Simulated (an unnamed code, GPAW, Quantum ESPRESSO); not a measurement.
# GaP: valence-band photoemission

What would valence photoemission of GaP look like, and what sets its shape?

Method: DFT, PBEsol, plane-wave PAW, default files, scalar-relativistic, in the first sound run; inputs show where later runs differ, in the unnamed code, Quantum ESPRESSO 7.5 and GPAW 26.7.0.

Report form: the programs' logs are mostly left out.

## 1. The starting structure

Symmetry: F-43m, No. 216, cubic system. Conventional cell: a = 5.451 Å, b = 5.451 Å, c = 5.451 Å, α = 90.00°, β = 90.00°, γ = 90.00°. Nearest to Ga lie 4 P at 2.36 Å. Nearest to P lie 4 Ga at 2.36 Å. Farther neighbours are not listed.

As a file:

```cif
data_structure
_symmetry_space_group_name_H-M 'F-43m'
_symmetry_Int_Tables_number 216
_cell_length_a 5.4505
_cell_length_b 5.4505
_cell_length_c 5.4505
_cell_angle_alpha 90.000
_cell_angle_beta 90.000
_cell_angle_gamma 90.000
_cell_volume 161.92
loop_
_atom_site_label
_atom_site_type_symbol
_atom_site_symmetry_multiplicity
_atom_site_Wyckoff_symbol
_atom_site_fract_x
_atom_site_fract_y
_atom_site_fract_z
_atom_site_occupancy
Ga1 Ga 4 a 0.00000 0.00000 0.00000 1
P1 P 4 c 0.25000 0.25000 0.25000 1
```

## 2. The base run

The base run gives the projected DOS, from which the spectra are built. The DOS is taken on a denser mesh than the density.

The input, input.yaml:

```yaml
crystal:
  lattice:
    - [0.0, 2.72525, 2.72525]
    - [2.72525, 0.0, 2.72525]
    - [2.72525, 2.72525, 0.0]
  atoms:
    - { symbol: Ga, position: [0.0, 0.0, 0.0] }
    - { symbol: P, position: [0.75, 0.75, 0.75] }
kpoints:
  mp_grid: { grid: [10, 10, 10] }
  band_path:
    path:
      - [[0.0, 0.0, 0.0], [-0.5, -0.5, 0.0], [-0.375, -0.375, 0.25]]
      - [[-0.375, 0.0, 0.375], [0.0, 0.0, 0.0], [0.0, 0.0, 0.5], [-0.5, -0.25, 0.25], [-0.5, -0.5, 0.0]]
    npoints: 15
scf:
  occupations: { method: fermi_dirac, width: 0.02 }
  n_extra_bands: 8
hamiltonian:
  xc: pbesol
  pseudopotentials: { kind: paw }
output:
  forces: true
  stress: true
  dos:
    projected: true
    de: 0.05
    e_range: [-36, 12]
    nscf_kmesh: { grid: [16, 16, 16] }
  fatbands: true
  write_density: true
  write_potential: true
  elf: true
  volumetric_format: npy
```

On the command line:

```sh
> dft run input.yaml --threads 2 --pin off --max-ram 6144MiB --backend cpu --events-out ev --progress --plain --runs-dir out
```

It took 7.5 s on 2 threads of Arm Neoverse V2, shared host; peak memory 0.34 GiB.

Numbers from this step:

```yaml
free_energy: -4484.0565 eV
fermi_energy: 7.726 eV
symmetry_operations: 24
pressure: -0.5536 GPa
gap_on_the_k_mesh: 1.481 eV
zero_of_energy: valence-band maximum
share_of_occupied_states_in_no_projected_shell: 0.0026 of the occupied states in the window
gap_on_the_path: 1.466 eV
least_direct_gap_on_the_path: 1.744 eV
valence_top_on_path: 0 eV
```

The electronic bands at the labelled points (eV, zero at the valence-band maximum; v1 is the highest filled band, c1 the lowest empty one):

```csv
point,v4,v3,v2,v1,c1,c2,c3,c4
Γ,-12.52,0.00,0.00,0.00,1.74,3.82,3.82,3.82
0.47 of the way,-11.61,-3.42,-1.57,-1.57,2.19,3.74,6.41,6.41
X,-9.52,-6.80,-2.71,-2.71,1.51,1.72,10.52,10.52
0.47 of the way,-9.51,-6.76,-3.23,-2.61,1.71,2.53,9.53,9.70
U,-9.56,-6.59,-4.00,-2.28,2.07,4.72,8.16,8.17
jump to K,-9.56,-6.59,-4.00,-2.28,2.07,4.72,8.16,8.17
0.47 of the way,-11.23,-4.53,-2.70,-0.77,3.24,5.05,5.09,5.77
Γ,-12.52,0.00,0.00,0.00,1.74,3.82,3.82,3.82
0.47 of the way,-11.84,-3.62,-0.61,-0.61,2.13,4.63,4.63,5.98
L,-10.43,-6.69,-1.13,-1.13,1.58,4.64,4.64,8.09
0.47 of the way,-10.07,-6.49,-3.10,-1.86,3.28,4.17,6.25,7.83
W,-9.43,-6.59,-3.63,-3.48,4.60,4.83,6.01,6.02
0.53 of the way,-9.48,-6.72,-3.16,-3.10,2.52,2.72,8.60,8.71
X,-9.52,-6.80,-2.71,-2.71,1.51,1.72,10.52,10.52
```

Of the projections kept (Ga s, Ga p, P s, P p, not projected), the largest for each band there; the rest of the weight can lie on other orbitals:

```csv
point,v4,v3,v2,v1,c1,c2,c3,c4
Γ,P s 0.52,P p 0.87,P p 0.87,P p 0.87,Ga s 0.52,Ga p 0.83,Ga p 0.83,Ga p 0.83
X,P s 0.63,Ga s 0.51,P p 0.66,P p 0.66,Ga p 0.60,P p 0.42,Ga p 0.57,Ga p 0.57
U,P s 0.63,Ga s 0.51,P p 0.58,P p 0.68,Ga p 0.36,P p 0.33,not projected 0.76,Ga p 0.54
K,P s 0.63,Ga s 0.51,P p 0.58,P p 0.68,Ga p 0.36,P p 0.33,not projected 0.76,Ga p 0.54
Γ,P s 0.52,P p 0.87,P p 0.87,P p 0.87,Ga s 0.52,Ga p 0.83,Ga p 0.83,Ga p 0.83
L,P s 0.54,P p 0.46,P p 0.75,P p 0.75,Ga s 0.36,Ga p 0.59,Ga p 0.59,not projected 0.70
```

The DOS has structure finer than the step of the table below, so its rows give means over 1 eV, whole bins alone (the curve runs from -16.1 to 11.4 eV). Peaks (eV: height): total -14.4: 42.5; P 3p -6.4: 1.18, -3.7: 0.755, -2.6: 0.987, 2.9: 0.522; Ga 4p -2.6: 0.489, 2.8: 0.546, 4.4: 1.24, 5.5: 0.674; P 3s -14.6: 0.563, -9.5: 0.833, -6.4: 0.111, 2.8: 0.256; Ga 4s -10.4: 0.190, -6.4: 1.11, 2.9: 0.456.

The DOS by E, zero at the valence-band maximum; means over each step; values in states/eV/cell:

```csv
E (eV),total,P 3p,Ga 4p,P 3s,Ga 4s,Ga 3d
-15,5.65,0.0272,0.0134,0.0576,0.00339,5.54
-14,4.35,0.0135,0.00121,5.3e-4,1.8e-4,4.34
-13,0.00190,1.5e-5,7.7e-5,9.4e-4,8.4e-4,0
-12,0.251,0.00914,0.0446,0.112,0.0803,0.00398
-11,0.604,0.0281,0.146,0.280,0.129,0.0174
-10,1.09,0.0299,0.293,0.608,0.116,0.0408
-9,0.0516,2.9e-4,0.0157,0.0325,9.0e-4,0.00208
-8,0,0,0,0,0,0
-7,0.284,0.126,0.0190,0.00741,0.128,8.1e-4
-6,1.03,0.450,0.112,0.0765,0.382,0.00486
-5,0.337,0.150,0.0395,0.0494,0.0923,0.00306
-4,0.668,0.372,0.199,0.0356,0.0528,0.00438
-3,1.24,0.748,0.387,0.0347,0.0560,0.00707
-2,1.43,0.944,0.407,0.0219,0.0348,0.00975
-1,0.901,0.658,0.210,0.00731,0.0110,0.00824
0,0.111,0.0902,0.0174,4.8e-4,6.5e-4,0.00134
1,0.00208,2.3e-4,9.7e-4,4.0e-4,2.5e-4,0
2,0.628,0.125,0.196,0.0990,0.133,0.00175
3,1.44,0.387,0.387,0.169,0.316,0.00354
4,1.20,0.266,0.523,0.0996,0.109,0.00182
5,1.42,0.340,0.652,0.0445,0.0841,0.00220
6,1.29,0.285,0.535,0.0560,0.0579,0.00161
7,0.862,0.159,0.318,0.0471,0.0277,9.3e-4
8,1.19,0.164,0.284,0.0364,0.0377,8.2e-4
9,1.10,0.120,0.231,0.0276,0.0225,5.5e-4
10,1.35,0.101,0.193,0.0195,0.0247,5.1e-4
```

Simulated valence spectra by photon energy, shown to 13 eV, since a deeper line would dwarf them at some energies; the 100 % can be that line's tail at the edge; this run's widths, added to any smearing of the DOS itself: Gaussian 0.3 eV, Lorentzian 0.2 eV. Table of intensity by binding energy, zero at the valence-band maximum; values in % of the maximum within 13 eV:

```csv
binding energy (eV),21.2 eV,150 eV,1486.7 eV,5950 eV
-1.0,1.32,1.94,1.10,0.485
-0.5,2.28,2.72,1.59,0.706
0.0,8.47,7.60,4.46,1.83
0.5,30.7,24.4,14.9,6.26
1.0,63.0,46.8,30.4,13.5
1.5,90.0,64.1,44.2,21.1
2.0,96.4,66.8,49.1,25.5
2.5,99.6,67.6,52.4,29.1
3.0,79.5,54.7,45.2,27.6
3.5,70.2,48.8,41.9,26.8
4.0,41.5,31.5,28.5,20.0
4.5,15.8,17.5,18.5,16.8
5.0,17.1,20.2,23.0,22.4
5.5,22.6,26.2,31.8,32.8
6.0,36.5,39.9,52.0,57.5
6.5,53.3,56.3,77.9,92.3
7.0,6.90,11.2,11.6,12.2
7.5,2.06,6.96,4.86,3.62
8.0,1.35,7.20,4.45,2.72
8.5,1.32,8.54,5.41,3.19
9.0,2.36,12.5,9.80,6.59
9.5,18.2,51.2,63.8,51.8
10.0,27.7,76.1,99.2,85.3
10.5,23.5,69.1,88.4,78.6
11.0,13.4,52.0,60.1,52.9
11.5,-,47.1,46.6,39.4
12.0,-,49.6,38.0,28.3
12.5,-,61.8,29.7,12.5
```

Maxima picked by a test of local sharpness, so broad peaks and shoulders can be missing; peaks within 0.45 eV of a curve's cut are left out. Valence peaks, by row:

```csv
photon energy (eV),binding energy (eV),height (% of the maximum within 13 eV),main shell,its share (%)
21.2,9.92,27.74,Ga 4p,63.75
21.2,6.42,58.58,P 3p,81.29
21.2,3.57,70.39,P 3p,67.51
21.2,2.42,100,P 3p,71.06
150,14.52,12407,Ga 3d,99.92
150,10.17,76.68,Ga 3d,50.42
150,6.42,61.2,P 3p,58.55
150,2.37,68.07,P 3p,78.65
1487,14.52,4621,Ga 3d,99.7
1487,10.17,100,P 3s,62.81
1487,6.42,84.86,Ga 4s,60.79
1487,2.52,52.52,P 3p,49.86
5950,14.52,738.4,Ga 3d,98.41
5950,10.22,87.58,P 3s,65.56
5950,6.42,100,Ga 4s,83.64
5950,2.62,29.42,Ga 4p,37.56
```

The intensity has structure finer than the step of the table below, so its rows give means over 1 eV, whole bins alone (the curve runs from -16.1 to 1.45 eV). Peaks (eV: height): Ga K-beta valence -10.1: 51.1, -2.4: 100.0; Ga L3-N1 -10.5: 36.2, -6.3: 99.6; P K-beta -6.3: 54.1, -2.2: 100.0; P L2,3 -14.6: 32.6, -9.6: 99.8, -6.3: 13.8.

Shapes are the site's partial DOS without matrix elements, which overweights lines from ligand s bands. The intensity by emission energy less the core level's binding energy, zero at the valence-band maximum; means over each step; values in % of the unpolarised maximum:

```csv
emission energy less the core level's binding energy (eV),Ga K-beta valence,Ga L3-N1,P K-beta,"P L2,3"
-15,5.25,1.64,2.45,7.44
-14,7.07,2.35,2.34,1.34
-13,11.2,5.84,0.813,0.568
-12,23.0,20.9,1.76,16.8
-11,41.0,32.9,3.59,42.5
-10,48.7,27.8,3.78,87.2
-9,30.2,9.24,2.10,7.86
-8,18.7,9.75,3.51,0.222
-7,22.8,46.0,20.5,1.52
-6,31.5,77.5,42.0,11.1
-5,38.5,33.6,24.4,7.45
-4,64.9,19.8,45.4,5.40
-3,93.8,16.5,82.2,5.21
-2,94.0,11.0,98.3,3.30
-1,63.7,5.12,69.4,1.13
0,30.2,1.93,19.0,0.104
```

Sums over each group's atoms; left-over states aren't shared out by site. Site centres, by row:

```csv
group,element,shell,occupied states,centre of occupied part (eV),centre up to the window's top (eV)
Ga1,Ga,4s,1.088,-7.123,-2.221
Ga1,Ga,4p,1.905,-4.928,1.963
Ga1,Ga,3d,9.984,-14.44,-14.42
P2,P,3s,1.325,-9.576,-5.083
P2,P,3p,3.648,-3.274,-0.1645
```

Window up to 11.4 eV. Shell moments, by row:

```csv
element,shell,occupied states an atom,centre of occupied part (eV),rms width of occupied part (eV),centre up to the window's top (eV),rms width up to the window's top (eV)
Ga,4s,1.088,-7.123,2.818,-2.221,6.186
Ga,4p,1.905,-4.928,3.657,1.963,5.879
Ga,3d,9.984,-14.44,0.8098,-14.42,1.089
P,3s,1.325,-9.576,2.64,-5.083,7.097
P,3p,3.648,-3.274,2.361,-0.1645,4.815
```

ELF in the ac plane of a cell with a along [110], b along [-110] and c along [001] of the cube at fractional y = 0.000, with atoms of Ga and P within 0.2 Å of it. It is the smooth field of the valence electrons, not physical close to the nuclei.

Ten even steps from '_' (0.01) to '@' (0.88), each cell a mean:
```
__..::----------::::____..::----------::::__
..::::::..____..::::::..::::::..____..::::::
::::::..________..::::::::::..________..::::
::::..__________....::::::..__________....::
..__________________....__________________..
____________________________________________
______..::::::..____________..::::::..______
____..--++****==::________..--++****==::____
__..--**%%%%%%##++::____..--**%%%%%%##++::__
__::++##**++**##**==..__::++##**++**##**==..
::==##%%--__..**%%**::::==##%%--__..**%%**::
--++%%@@==__..%%@@##----++%%@@==__..%%@@##--
::--##@@%%++##@@@@++::::--##@@%%++##@@@@++::
__..==%%@@%%@@@@**::..__..==%%@@%%@@@@**::..
..__::++######**--..__..__::++######**--..__
```
Columns run along a (7.7 Å), rows up along c (5.5 Å), edges of the conventional cell, whose origin can differ from the input's. Atoms in or near the plane, at fractional coordinates: Ga at (0.50, 0.00), Ga at (0.00, 0.00), P at (0.75, 0.25), P at (0.25, 0.25).

Electrostatic potential energy in the ac plane of a cell with a along [110], b along [-110] and c along [001] of the cube at fractional y = 0.000, with atoms of Ga and P within 0.2 Å of it. With pseudopotentials it is smooth inside the atoms' cores, unlike the true potential.

Values in eV, 8 rows by 16 columns, each cell a mean:
```
-15 -10   5  10  10   8  -4 -15 -15 -10   5  10  10   8  -4 -15
  2   6   9  11  11  10   7   3   2   6   9  11  11  10   7   3
 10  11  11  11  11  11  11  10  10  11  11  11  11  11  11  10
 11  11  11  10  10  10  11  11  11  11  11  10  10  10  11  11
 11  10   6  -2  -5   4   9  11  11  10   6  -2  -5   4   9  11
 10   8 -10 -47 -52 -24   5   9  10   8 -10 -47 -52 -24   5   9
 -3   2  -6 -38 -44 -17   2  -2  -3   2  -6 -38 -44 -17   2  -2
-16 -12   2   3   3   4  -7 -16 -16 -12   2   3   3   4  -7 -16
```
Columns run along a (7.7 Å; values clipped at the 3rd and 97th percentile), rows up along c (5.5 Å), edges of the conventional cell, whose origin can differ from the input's. Atoms in or near the plane, at fractional coordinates: Ga at (0.50, 0.00), Ga at (0.00, 0.00), P at (0.75, 0.25), P at (0.25, 0.25).

Valence density in the ac plane of a cell with a along [110], b along [-110] and c along [001] of the cube at fractional y = 0.000, with atoms of Ga and P within 0.2 Å of it. It is the smooth field of the valence electrons, not physical close to the nuclei.

Ten steps, logarithmic in the rise over the least value, from '0' (0 e/Å³) to '9' (35 e/Å³), each cell a mean:
```
8520000013785200000137
4210000001342100000013
1100000000111000000001
0000000000000000000000
0000000000000000000000
0000000000000000000000
0000000000000000000000
0000000000000000000000
0000111100000001111000
0001222110000012221100
0012101210000121012100
0112101211001121012110
2112222221221122222212
6421111112564211111125
9621111114896211111148
```
Columns run along a (7.7 Å), rows up along c (5.5 Å), edges of the conventional cell, whose origin can differ from the input's. Atoms in or near the plane, at fractional coordinates: Ga at (0.50, 0.00), Ga at (0.00, 0.00), P at (0.75, 0.25), P at (0.25, 0.25).

The spectra weight each projected shell by its atomic cross section (Dirac–Hartree–Slater) and angular factor, for unpolarised light with the analyser at 45° from the beam. Broadening, on top of any smearing of the DOS itself: a Gaussian of 0.3 eV and a Lorentzian of 0.2 eV plus 0 times the binding energy (full widths), Fermi edge at 300 K. Curves are cut 10 eV under the photon energy, above any shell that the free atom's threshold puts out of reach, or at the lower edge of the window: 11.2 eV at 21.2 eV, 16.2 eV at 150 eV, 16.2 eV at 1486.7 eV and 16.2 eV at 5950 eV. Dipole terms alone, which is rough above 3 keV; no background, satellites or final-state effects.

How the area divides among the shells (%):

```csv
shell,21.2 eV,150 eV,1486.7 eV,5950 eV
Ga 4s,0.4,0.3,3.2,19.9
Ga 4p,28.9,0.2,2.2,6.0
Ga 3d,0.0,95.6,86.3,52.6
P 3s,3.6,1.0,5.0,17.8
P 3p,67.1,2.8,3.4,3.7
```

At this level the gap is 1.47 eV on the path.

## 3. With spin–orbit coupling

This step: DFT, PBEsol, plane-wave PAW, default files, with spin-orbit coupling (unnamed code).

Spin–orbit coupling splits and shifts levels of heavy atoms, so the bands are solved again with spinors.

input.yaml, the sections that differ from step 2:

```yaml
scf:
  occupations: { method: fermi_dirac, width: 0.02 }
  n_extra_bands: 16
hamiltonian:
  xc: pbesol
  pseudopotentials: { kind: paw_fr }
output:
  forces: true
  stress: true
  dos:
    projected: true
    de: 0.05
    e_range: [-36, 12]
    nscf_kmesh: { grid: [16, 16, 16] }
    method: { smearing: { sigma: 0.08, scheme: gaussian } }
  fatbands: true
magnetization:
  noncollinear: true
  spin_orbit: true
# crystal, kpoints: as in step 2
```

Run time: 36 s. Hardware: 2 threads; peak memory 0.48 GiB; 71 s of CPU time.

Numbers from this step:

```yaml
free_energy: -4484.1361 eV
fermi_energy: 7.736 eV
pressure: -0.5686 GPa
gap_on_the_k_mesh: 1.453 eV
gap_on_the_path: 1.438 eV
least_direct_gap_on_the_path: 1.717 eV
```

Electronic bands along the path, in eV, zero at the valence-band maximum; v1 is the highest filled band, c1 the lowest empty one:

```csv
point,v4,v3,v2,v1,c1,c2,c3,c4
Γ,0.00,0.00,0.00,0.00,1.72,1.72,3.68,3.68
0.47 of the way,-1.62,-1.62,-1.59,-1.59,2.16,2.16,3.71,3.71
X,-2.75,-2.75,-2.73,-2.73,1.49,1.49,1.69,1.69
0.47 of the way,-3.27,-3.25,-2.64,-2.64,1.68,1.68,2.50,2.51
U,-4.04,-4.01,-2.31,-2.31,2.04,2.04,4.68,4.69
jump to K,-4.04,-4.01,-2.31,-2.31,2.04,2.04,4.68,4.69
0.47 of the way,-2.74,-2.72,-0.80,-0.80,3.21,3.22,4.98,5.03
Γ,0.00,0.00,0.00,0.00,1.72,1.72,3.68,3.68
0.47 of the way,-0.68,-0.68,-0.61,-0.61,2.10,2.10,4.56,4.56
L,-1.19,-1.19,-1.12,-1.12,1.55,1.55,4.58,4.58
0.47 of the way,-3.14,-3.12,-1.90,-1.88,3.25,3.25,4.12,4.16
W,-3.67,-3.65,-3.53,-3.48,4.57,4.57,4.78,4.81
0.53 of the way,-3.20,-3.18,-3.14,-3.10,2.48,2.50,2.69,2.70
X,-2.75,-2.75,-2.73,-2.73,1.49,1.49,1.69,1.69
```

Of the projections kept (Ga s, Ga p, P s, P p, not projected), the largest for each band there; the rest of the weight can lie on other orbitals:

```csv
point,v4,v3,v2,v1,c1,c2,c3,c4
Γ,P p 0.87,P p 0.87,P p 0.87,P p 0.87,Ga s 0.52,Ga s 0.52,Ga p 0.82,Ga p 0.82
X,P p 0.66,P p 0.66,P p 0.67,P p 0.67,Ga p 0.60,Ga p 0.60,P p 0.42,P p 0.42
U,P p 0.58,P p 0.59,P p 0.68,P p 0.68,Ga p 0.35,Ga p 0.36,P p 0.33,P p 0.33
K,P p 0.58,P p 0.59,P p 0.68,P p 0.68,Ga p 0.35,Ga p 0.36,P p 0.33,P p 0.33
Γ,P p 0.87,P p 0.87,P p 0.87,P p 0.87,Ga s 0.52,Ga s 0.52,Ga p 0.82,Ga p 0.82
L,P p 0.74,P p 0.74,P p 0.75,P p 0.75,Ga s 0.36,Ga s 0.36,Ga p 0.59,Ga p 0.59
```

Simulated valence spectra by photon energy, shown to 13 eV, since a deeper line would dwarf them at some energies; the 100 % can be that line's tail at the edge; this run's widths, added to any smearing of the DOS itself: Gaussian 0.2 eV, Lorentzian 0.1 eV plus 0.03 an eV of depth. Table of intensity by binding energy, zero at the valence-band maximum; values in % of the maximum within 13 eV:

```csv
binding energy (eV),21.2 eV,40.8 eV,400 eV,1486.7 eV,8047.8 eV
-1,1.00,2.02,1.25,1.55,0.525
0,7.16,8.89,3.12,4.45,1.50
1,61.3,64.6,17.6,29.6,11.7
2,97.8,98.8,26.7,49.9,24.6
3,77.0,78.3,21.9,44.5,27.0
4,45.9,49.1,14.8,31.0,21.1
5,17.1,27.9,10.1,24.2,24.6
6,33.3,52.2,17.9,48.6,58.1
7,9.66,18.4,8.46,18.0,19.4
8,1.96,8.94,6.66,9.16,4.82
9,3.66,16.9,11.2,18.5,11.2
10,24.3,80.0,38.7,92.9,77.9
11,12.7,58.5,34.4,68.5,54.5
12,-,52.8,42.8,58.7,31.0
```

Spectra as before, but with a recipe of its own (widths, and in some runs the light), which changes peak heights and what is resolved: Gaussian 0.2 eV, Lorentzian 0.1 eV plus 0.03 times the binding energy, unpolarised light, analyser at 45°, Fermi edge at 20 K; some photon energies differ too.

Side by side:

```csv
quantity,this run,base run,difference
gap on the path (eV),1.4377,1.4658,-0.0281
least direct gap on the path (eV),1.7166,1.7442,-0.0276
gap on the k-mesh (eV),1.4533,1.4813,-0.0281
```

(Continued in part 2 of 3.)

[Logs are printed without paths, hosts, clocks, repeated set-up lines and the standing remarks that a program may print on its own settings, such as how far it seeks lower states.]

[Hosts, paths, dates, database ids (printed as entryN), source tags and the programs' standing remarks are cut or masked in the printed files.]

[Maps of the electrostatic potential energy from the unnamed code leave out the sawtooth potential of an applied field or a dipole correction, so their vacuum need not be flat; work functions include it.]

[Peak lists hold at most the 14 tallest peaks of each spectrum; further lines can be left out.]
